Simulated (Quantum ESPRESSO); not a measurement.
# The valence band of TiS2 as photoemission sees it, part 11 of 11

Aim: the valence spectrum of TiS2 from He I to hard X-rays, and which orbitals make each feature.

Quantum ESPRESSO 7.5; DFT, PBE, plane waves, ultrasoft GBRV pseudopotentials, scalar-relativistic (the session's first sound run).

So far. Step 9 (With a Hubbard U: bands): At this level the gap is 0.65 eV on the path. Step 9 (With a Hubbard U: bands): The path shows an indirect gap of 0.65 eV (valence top at Γ, conduction bottom at L). The least direct gap is 1.03 eV.

## 12. Projected DOS and spectra

Level of this step: DFT, PBE, plane waves, ultrasoft GBRV pseudopotentials, scalar-relativistic; changed: ecutwfc = 30, degauss = 0.00735 (Quantum ESPRESSO).

projwfc.x splits the states by atom and shell, which the spectra need, since each shell has its own cross section.

Input file projwfc.in:

```
&projwfc
  prefix = 'pes'
  outdir = './tmp'
  filpdos = 'pes'
  ngauss = 0
  degauss = 0.00735
  DeltaE = 0.05
  Emin = -21.11
  Emax = 18.89
/
```

Started as:

```bash
$ OMP_NUM_THREADS=1 mpirun -n 4 projwfc.x -nk 4 -in projwfc.in > projwfc.out
```

The log of the run:

```text
[banner, memory and clock lines left out]
Program PROJWFC v.7.5 starts

          URL

     ./tmp/pes.save/

     IMPORTANT: XC functional enforced from input :
     Exchange-correlation= PBE
                           (   1   4   3   4   0   0   0)
     Any further DFT definition will be discarded
     Please, verify this is what you really want

     G-vector sticks info

     Check: negative core charge=   -0.000009

     Gaussian broadening (read from input): ngauss,degauss=   0    0.007350

     Calling projwave ....

  Problem Sizes
  natomwfc =           54
  nbnd     =           58
  nkstot   =          138
  npwx     =         3491
  nkb      =          162

     Atomic states used for projection
     (read from pseudopotential files):

     state #   1: atom   1 (Ti ), wfc  1 (l=0 m= 1)
     state #   2: atom   1 (Ti ), wfc  2 (l=1 m= 1)
     state #   3: atom   1 (Ti ), wfc  2 (l=1 m= 2)
     state #   4: atom   1 (Ti ), wfc  2 (l=1 m= 3)
     state #   5: atom   1 (Ti ), wfc  3 (l=0 m= 1)
     state #   6: atom   1 (Ti ), wfc  4 (l=2 m= 1)
     state #   7: atom   1 (Ti ), wfc  4 (l=2 m= 2)
     state #   8: atom   1 (Ti ), wfc  4 (l=2 m= 3)
     state #   9: atom   1 (Ti ), wfc  4 (l=2 m= 4)
     state #  10: atom   1 (Ti ), wfc  4 (l=2 m= 5)
     state #  11: atom   2 (Ti ), wfc  1 (l=0 m= 1)
     state #  12: atom   2 (Ti ), wfc  2 (l=1 m= 1)
     state #  13: atom   2 (Ti ), wfc  2 (l=1 m= 2)
     state #  14: atom   2 (Ti ), wfc  2 (l=1 m= 3)
     state #  15: atom   2 (Ti ), wfc  3 (l=0 m= 1)
     state #  16: atom   2 (Ti ), wfc  4 (l=2 m= 1)
[...]
state #  23: atom   3 (Ti ), wfc  2 (l=1 m= 2)
     state #  24: atom   3 (Ti ), wfc  2 (l=1 m= 3)
     state #  25: atom   3 (Ti ), wfc  3 (l=0 m= 1)
     state #  26: atom   3 (Ti ), wfc  4 (l=2 m= 1)
     state #  27: atom   3 (Ti ), wfc  4 (l=2 m= 2)
     state #  28: atom   3 (Ti ), wfc  4 (l=2 m= 3)
     state #  29: atom   3 (Ti ), wfc  4 (l=2 m= 4)
     state #  30: atom   3 (Ti ), wfc  4 (l=2 m= 5)
     state #  31: atom   4 (S  ), wfc  1 (l=0 m= 1)
     state #  32: atom   4 (S  ), wfc  2 (l=1 m= 1)
     state #  33: atom   4 (S  ), wfc  2 (l=1 m= 2)
     state #  34: atom   4 (S  ), wfc  2 (l=1 m= 3)
     state #  35: atom   5 (S  ), wfc  1 (l=0 m= 1)
     state #  36: atom   5 (S  ), wfc  2 (l=1 m= 1)
     state #  37: atom   5 (S  ), wfc  2 (l=1 m= 2)
     state #  38: atom   5 (S  ), wfc  2 (l=1 m= 3)
     state #  39: atom   6 (S  ), wfc  1 (l=0 m= 1)
     state #  40: atom   6 (S  ), wfc  2 (l=1 m= 1)
     state #  41: atom   6 (S  ), wfc  2 (l=1 m= 2)
     state #  42: atom   6 (S  ), wfc  2 (l=1 m= 3)
     state #  43: atom   7 (S  ), wfc  1 (l=0 m= 1)
     state #  44: atom   7 (S  ), wfc  2 (l=1 m= 1)
     state #  45: atom   7 (S  ), wfc  2 (l=1 m= 2)
     state #  46: atom   7 (S  ), wfc  2 (l=1 m= 3)
     state #  47: atom   8 (S  ), wfc  1 (l=0 m= 1)
     state #  48: atom   8 (S  ), wfc  2 (l=1 m= 1)
     state #  49: atom   8 (S  ), wfc  2 (l=1 m= 2)
     state #  50: atom   8 (S  ), wfc  2 (l=1 m= 3)
     state #  51: atom   9 (S  ), wfc  1 (l=0 m= 1)
     state #  52: atom   9 (S  ), wfc  2 (l=1 m= 1)
     state #  53: atom   9 (S  ), wfc  2 (l=1 m= 2)
     state #  54: atom   9 (S  ), wfc  2 (l=1 m= 3)

 k =   0.0000000000  0.0000000000  0.0000000000
==== e(   1) =   -50.71397 eV ====
     psi = 0.978*[#  21]+0.007*[#  32]+0.007*[#  52]+0.003*[#  25]+0.002*[#  31]
          +0.002*[#  51]
    |psi|^2 = 1.000
==== e(   2) =   -50.71036 eV ====
     psi = 0.978*[#  11]+0.007*[#  40]+0.007*[#  48]+0.003*[#  15]+0.002*[#  39]
          +0.002*[#  47]
    |psi|^2 = 1.000
==== e(   3) =   -50.70886 eV ====
     psi = 0.978*[#   1]+0.007*[#  36]+0.007*[#  44]+0.003*[#   5]+0.002*[#  35]
          +0.002*[#  43]
    |psi|^2 = 1.000
==== e(   4) =   -26.94398 eV ====
     psi = 0.990*[#  22]+0.004*[#  31]+0.004*[#  51]
    |psi|^2 = 0.999
==== e(   5) =   -26.94038 eV ====
     psi = 0.990*[#  12]+0.004*[#  39]+0.004*[#  47]
    |psi|^2 = 0.999
==== e(   6) =   -26.93926 eV ====
     psi = 0.990*[#   2]+0.004*[#  35]+0.004*[#  43]
    |psi|^2 = 0.999
==== e(   7) =   -26.89663 eV ====
     psi = 0.498*[#  23]+0.498*[#  24]
    |psi|^2 = 0.999
==== e(   8) =   -26.89663 eV ====
     psi = 0.498*[#  23]+0.498*[#  24]
    |psi|^2 = 0.999
==== e(   9) =   -26.89345 eV ====
     psi = 0.498*[#  13]+0.498*[#  14]
    |psi|^2 = 0.999
==== e(  10) =   -26.89345 eV ====
     psi = 0.498*[#  13]+0.498*[#  14]
    |psi|^2 = 0.999
==== e(  11) =   -26.89215 eV ====
     psi = 0.498*[#   3]+0.498*[#   4]
    |psi|^2 = 0.999
==== e(  12) =   -26.89215 eV ====
     psi = 0.498*[#   3]+0.498*[#   4]
    |psi|^2 = 0.999
==== e(  13) =    -6.67773 eV ====
     psi = 0.139*[#  35]+0.135*[#   5]+0.133*[#  47]+0.128*[#  15]+0.117*[#  43]
          +0.110*[#  39]+0.078*[#  25]+0.074*[#  31]+0.073*[#  51]+0.003*[#   1]
          +0.003*[#  11]+0.002*[#  21]+0.001*[#  40]+0.001*[#  44]
    |psi|^2 = 1.000
==== e(  14) =    -6.55507 eV ====
     psi = 0.256*[#  25]+0.247*[#  51]+0.246*[#  31]+0.056*[#  35]+0.053*[#  47]
          +0.038*[#   5]+0.036*[#  15]+0.022*[#  43]+0.020*[#  39]+0.007*[#  21]
          +0.006*[#  32]+0.006*[#  52]+0.003*[#  44]+0.003*[#  40]+0.001*[#   1]

    |psi|^2 = 1.000
==== e(  15) =    -6.53448 eV ====
     psi = 0.183*[#  39]+0.175*[#  43]+0.169*[#  15]+0.160*[#   5]+0.144*[#  47]
          +0.135*[#  35]+0.006*[#  36]+0.007*[#  48]+0.005*[#  11]+0.004*[#   1]
          +0.003*[#  40]+0.003*[#  44]+0.002*[#  31]+0.002*[#  51]
    |psi|^2 = 1.000
==== e(  16) =    -5.41166 eV ====
     psi = 0.274*[#  43]+0.267*[#  39]+0.220*[#  35]+0.210*[#  47]+0.005*[#  36]
          +0.005*[#  48]+0.004*[#   2]+0.004*[#  12]+0.002*[#  51]+0.002*[#  32]
          +0.001*[#  52]
    |psi|^2 = 0.996
[...]
psi = 0.348*[#  31]+0.346*[#  51]+0.092*[#  47]+0.081*[#  35]+0.060*[#  39]
          +0.049*[#  43]+0.005*[#  22]+0.003*[#  40]+0.003*[#  44]+0.002*[#  52]
          +0.002*[#  32]+0.001*[#  12]+0.001*[#   2]
[...]
psi = 0.180*[#  35]+0.178*[#  47]+0.174*[#  43]+0.172*[#  39]+0.142*[#  31]
          +0.142*[#  51]+0.003*[#   2]+0.003*[#  12]+0.002*[#  22]
[...]
psi = 0.149*[#  36]+0.147*[#  48]+0.128*[#  44]+0.126*[#  40]+0.107*[#  32]
          +0.106*[#  52]+0.048*[#   6]+0.047*[#  16]+0.036*[#  26]+0.013*[#   5]
          +0.013*[#  15]+0.011*[#  39]+0.011*[#  43]+0.010*[#  25]+0.008*[#  35]
          +0.008*[#  47]+0.007*[#  51]+0.007*[#  31]+0.004*[#   1]+0.003*[#  11]
          +0.003*[#  21]
[...]
psi = 0.239*[#  32]+0.235*[#  52]+0.122*[#  26]+0.101*[#  48]+0.092*[#  36]
[...]
+0.002*[#  48]+0.002*[#  40]+0.002*[#  44]
[...]
+0.003*[#  32]+0.003*[#  52]+0.003*[#  21]
[...]
+0.130*[#  51]+0.003*[#   2]+0.003*[#  12]+0.002*[#  22]
[...]
+0.002*[#  21]
[...]
+0.002*[#  11]
[...]
+0.016*[#  53]+0.016*[#  54]+0.008*[#  27]+0.008*[#  28]
[...]
+0.016*[#  53]+0.016*[#  54]+0.008*[#  27]+0.008*[#  28]
[...]
+0.001*[#  35]+0.001*[#  47]+0.001*[#  51]
[...]
+0.003*[#  47]+0.003*[#  35]+0.003*[#  43]
[...]
+0.006*[#  39]+0.004*[#  31]+0.004*[#  51]
[...]
psi = 0.003*[#  25]
[...]
+0.004*[#   6]+0.004*[#  16]+0.004*[#  26]
[...]
k =   0.0000000000  0.0000000000 -0.0948866161
[...]
psi = 0.990*[#  22]+0.004*[#  31]+0.004*[#  51]
[...]
psi = 0.990*[#  12]+0.004*[#  39]+0.004*[#  47]
[...]
psi = 0.990*[#   2]+0.004*[#  35]+0.004*[#  43]
[...]
psi = 0.498*[#  23]+0.498*[#  24]
[...]
psi = 0.498*[#  23]+0.498*[#  24]
[...]
psi = 0.498*[#  13]+0.498*[#  14]
[...]
psi = 0.498*[#  13]+0.498*[#  14]
[...]
+0.003*[#   1]+0.003*[#  11]+0.003*[#  21]
[...]
+0.001*[#  22]+0.001*[#  43]+0.001*[#  39]
[...]
+0.122*[#  46]+0.120*[#  37]+0.120*[#  38]
[...]
+0.122*[#  46]+0.120*[#  37]+0.120*[#  38]
[...]
+0.084*[#  20]+0.070*[#   9]+0.070*[#  10]
[...]
+0.084*[#  20]+0.070*[#   9]+0.070*[#  10]
[...]
+0.006*[#  39]+0.005*[#  31]+0.005*[#  51]
[...]
psi = 0.003*[#  15]+0.003*[#   5]+0.001*[#  47]+0.001*[#  35]
[...]
k =   0.0000000000  0.0641500299  0.0000000000
[...]
psi = 0.990*[#  22]+0.004*[#  31]+0.004*[#  51]
[...]
psi = 0.989*[#  12]+0.004*[#  39]+0.004*[#  47]
[...]
psi = 0.989*[#   2]+0.004*[#  35]+0.004*[#  43]
[...]
psi = 0.019*[#  25]+0.004*[#  51]+0.004*[#  31]
[...]
k =   0.0000000000  0.0641500299  0.0474433080
[...]
psi = 0.990*[#  22]+0.004*[#  31]+0.004*[#  51]
[...]
psi = 0.989*[#  12]+0.004*[#  39]+0.004*[#  47]
[...]
psi = 0.989*[#   2]+0.004*[#  35]+0.004*[#  43]
[...]
psi = 0.498*[#  13]+0.498*[#  14]
[...]
psi = 0.498*[#   3]+0.498*[#   4]
[...]
+0.002*[#  51]+0.001*[#  32]+0.001*[#  52]
[...]
psi = 0.005*[#  25]+0.001*[#  31]+0.001*[#  51]
[...]
+0.001*[#  46]+0.001*[#  53]+0.001*[#  54]
[...]
+0.003*[#   6]+0.003*[#  16]+0.003*[#  26]
[...]
psi = 0.002*[#  15]+0.002*[#   5]+0.001*[#   6]+0.001*[#  16]
[...]
k =   0.0000000000  0.0641500299 -0.0948866161
[...]
psi = 0.990*[#  22]+0.004*[#  31]+0.004*[#  51]
[...]
psi = 0.989*[#  12]+0.004*[#  39]+0.004*[#  47]
[...]
psi = 0.989*[#   2]+0.004*[#  35]+0.004*[#  43]
[...]
psi = 0.498*[#  23]+0.498*[#  24]
[...]
psi = 0.498*[#  23]+0.498*[#  24]
[...]
psi = 0.498*[#  13]+0.498*[#  14]
[...]
psi = 0.498*[#   3]+0.498*[#   4]
[...]
psi = 0.498*[#  13]+0.498*[#  14]
[...]
psi = 0.498*[#   3]+0.498*[#   4]
[...]
+0.003*[#   1]+0.003*[#  11]+0.003*[#  21]
[...]
+0.004*[#  12]+0.002*[#  31]+0.001*[#  32]+0.001*[#  52]
[...]
+0.003*[#  21]
[...]
psi = 0.069*[#  19]+0.069*[#  20]+0.054*[#  29]+0.054*[
[... cut ...]
]+0.027*[#  37]+0.027*[#  38]+0.027*[#  45]+0.027*[#  46]
[...]
+0.001*[#  51]
[...]
+0.001*[#  43]+0.001*[#  47]+0.001*[#   1]+0.001*[#  11]
[...]
+0.002*[#  11]
[...]
+0.001*[#   1]+0.001*[#  11]+0.001*[#  31]+0.001*[#  51]
[...]
k =  -0.2222222222 -0.4490502093  0.0474433080
[...]
+0.002*[#  25]
[...]
+0.002*[#  15]
[...]
+0.002*[#   5]
[...]
+0.001*[#  53]+0.001*[#  54]+0.001*[#  32]+0.001*[#  52]
[...]
+0.001*[#  49]+0.001*[#  50]+0.001*[#  40]+0.001*[#  48]
[...]
+0.001*[#  45]+0.001*[#  46]+0.001*[#  36]+0.001*[#  44]
[...]
+0.002*[#  23]+0.002*[#  24]
[...]
+0.002*[#  13]+0.002*[#  14]
[...]
+0.002*[#   3]+0.002*[#   4]
[...]
+0.002*[#  46]+0.001*[#  41]+0.001*[#  42]
[...]
+0.001*[#  42]+0.001*[#  48]
[...]
+0.001*[#  14]+0.001*[#  23]+0.001*[#  24]
[...]
+0.004*[#  20]+0.004*[#  29]+0.004*[#  30]
[...]
+0.001*[#  44]+0.001*[#  52]
[...]
+0.002*[#  51]+0.002*[#   6]+0.001*[#  16]
[...]
+0.001*[#  14]
    |psi|^2 = 0.984
==== e(  23) =     2.76918 eV ====
     psi = 0.083*[#  33]+0.083*[#  34]+0.083*[#  53]+0.083*[#  54]+0.048*[#  41]
[...]
+0.001*[#  15]+0.001*[#  22]
    |psi|^2 = 0.981
==== e(  24) =     2.92531 eV ====
     psi = 0.066*[#  41]+0.066*[#  42]+0.065*[#  45]+0.065*[#  46]+0.060*[#  49]
[...]
+0.001*[#  13]+0.001*[#  14]
    |psi|^2 = 0.979
==== e(  25) =     3.81127 eV ====
     psi = 0.117*[#  37]+0.117*[#  38]+0.106*[#  49]+0.106*[#  50]+0.079*[#  45]
[...]
+0.001*[#  13]+0.001*[#  14]+0.001*[#  53]+0.001*[#  54]
    |psi|^2 = 0.979
==== e(  26) =     3.83051 eV ====
     psi = 0.124*[#  53]+0.124*[#  54]+0.122*[#  33]+0.122*[#  34]+0.045*[#  41]
[...]
+0.001*[#  20]+0.001*[#   9]+0.001*[#  10]+0.001*[#  21]
    |psi|^2 = 0.979
==== e(  27) =     3.90826 eV ====
     psi = 0.063*[#  49]+0.063*[#  50]+0.063*[#  41]+0.063*[#  42]+0.060*[#  45]
[...]
+0.002*[#  30]
    |psi|^2 = 0.980
==== e(  28) =     3.98129 eV ====
     psi = 0.136*[#  44]+0.134*[#  40]+0.132*[#  36]+0.130*[#  48]+0.102*[#  32]
[...]
+0.001*[#  49]+0.001*[#  50]
    |psi|^2 = 0.986
==== e(  29) =     4.22413 eV ====
     psi = 0.067*[#  45]+0.067*[#  46]+0.066*[#  41]+0.066*[#  42]+0.053*[#  37]
[...]
+0.035*[#  18]+0.031*[#  27]+0.031*[#  28]+0.016*[#  32]+0.014*[#  52]
          +0.013*[#  48]+0.012*[#  40]+0.012*[#  44]+0.011*[#  36]+0.003*[#  26]
          +0.002*[#  16]+0.002*[#   6]+0.002*[#  35]+0.002*[#  47]+0.001*[#  29]
          +0.001*[#  30]+0.002*[#  31]+0.001*[#  43]+0.001*[#  39]+0.001*[#  51]

    |psi|^2 = 0.983
==== e(  30) =     4.24044 eV ====
     psi = 0.122*[#  52]+0.118*[#  32]+0.101*[#  40]+0.098*[#  44]+0.075*[#  36]
          +0.074*[#  48]+0.018*[#  49]+0.018*[#  50]+0.016*[#  37]+0.016*[#  38]
          +0.016*[#  17]+0.016*[#  18]+0.015*[#  27]+0.015*[#  28]+0.015*[#  29]
          +0.015*[#  30]+0.015*[#   7]+0.015*[#   8]+0.013*[#  33]+0.013*[#  34]
          +0.013*[#  26]+0.012*[#  53]+0.012*[#  54]+0.010*[#   9]+0.010*[#  10]
          +0.010*[#  19]+
```

Elapsed: 4.8 s, on 4 MPI ranks of Arm Neoverse V1, shared host; 21 s of CPU time.

The run finished with changed settings (ecutwfc = 30 and degauss = 0.00735); it serves as a test.

The two runs compared:

| quantity | this run | sound run | difference |
| --- | --- | --- | --- |
| DOS at the Fermi level (states/eV/cell) | 0.3298 | 0.4921 | -0.162 |

## 13. Summary of results

```
least gap on the mesh and the path                           : under 0.05 eV or none
strongest listed peak within 13 eV of the zero, at 1486.7 eV : 12.0 eV binding, mostly S 3s
strongest listed peak within 13 eV of the zero, at 21.2 eV   : 2.7 eV binding, mostly S 3p
Ti 3d centre of the filled part                              : -3.37 eV (2.3 states an atom)
PBE                                                          : no clear gap, highest Al Kα peak within 13 eV at 12.0 eV (S 3s)
+U                                                           : gap 0.65 eV, highest Al Kα peak within 13 eV at 12.1 eV (S 3s)
```

In words: TiS2 is without a gap at the base level, and its valence spectrum changes with photon energy as the shells' cross sections do. At 21.2 eV the valence spectrum has its highest listed peaks within 10.5 eV at 2.7 eV (S 3p) and 4.0 eV (S 3p). At 1486.7 eV the valence spectrum has its highest listed peaks within 13 eV at 2.7 eV (S 3p) and 12.0 eV (S 3s). The shell named is the one with most of the intensity, cross sections included, not always the one with most states there. In the main run, from 1486.7 eV towards hard X-rays the S 3s share grows by 24 points, as its cross section falls more slowly with photon energy than those of the shells it gains on. At 21.2 eV the area is led by S 3p (81 %), at 8047.8 eV by S 3s (90 %), a shell that the model's window at 21.2 eV leaves out. Kohn–Sham levels aren't quasiparticle energies, so peak positions are approximate. Each run has its own recipe for the spectra (widths, photon energies, in some runs the light), so peak heights and places can differ between runs for that reason too. The run has no spin polarisation and ends without a clear gap; a semilocal functional can close a small gap by letting bands overlap. The structure comes from a computed Materials Project entry, not from a measurement.

[Logs are printed without paths, hosts, clocks, repeated set-up lines and the standing remarks that a program may print on its own settings, such as how far it seeks lower states.]

[Hosts, paths, dates, database ids (printed as entryN), source tags and the programs' standing remarks are cut or masked in the printed files.]

[Maps of the electrostatic potential energy from the unnamed code leave out the sawtooth potential of an applied field or a dipole correction, so their vacuum need not be flat; work functions include it.]

[Peak lists hold at most the 14 tallest peaks of each spectrum; further lines can be left out.]
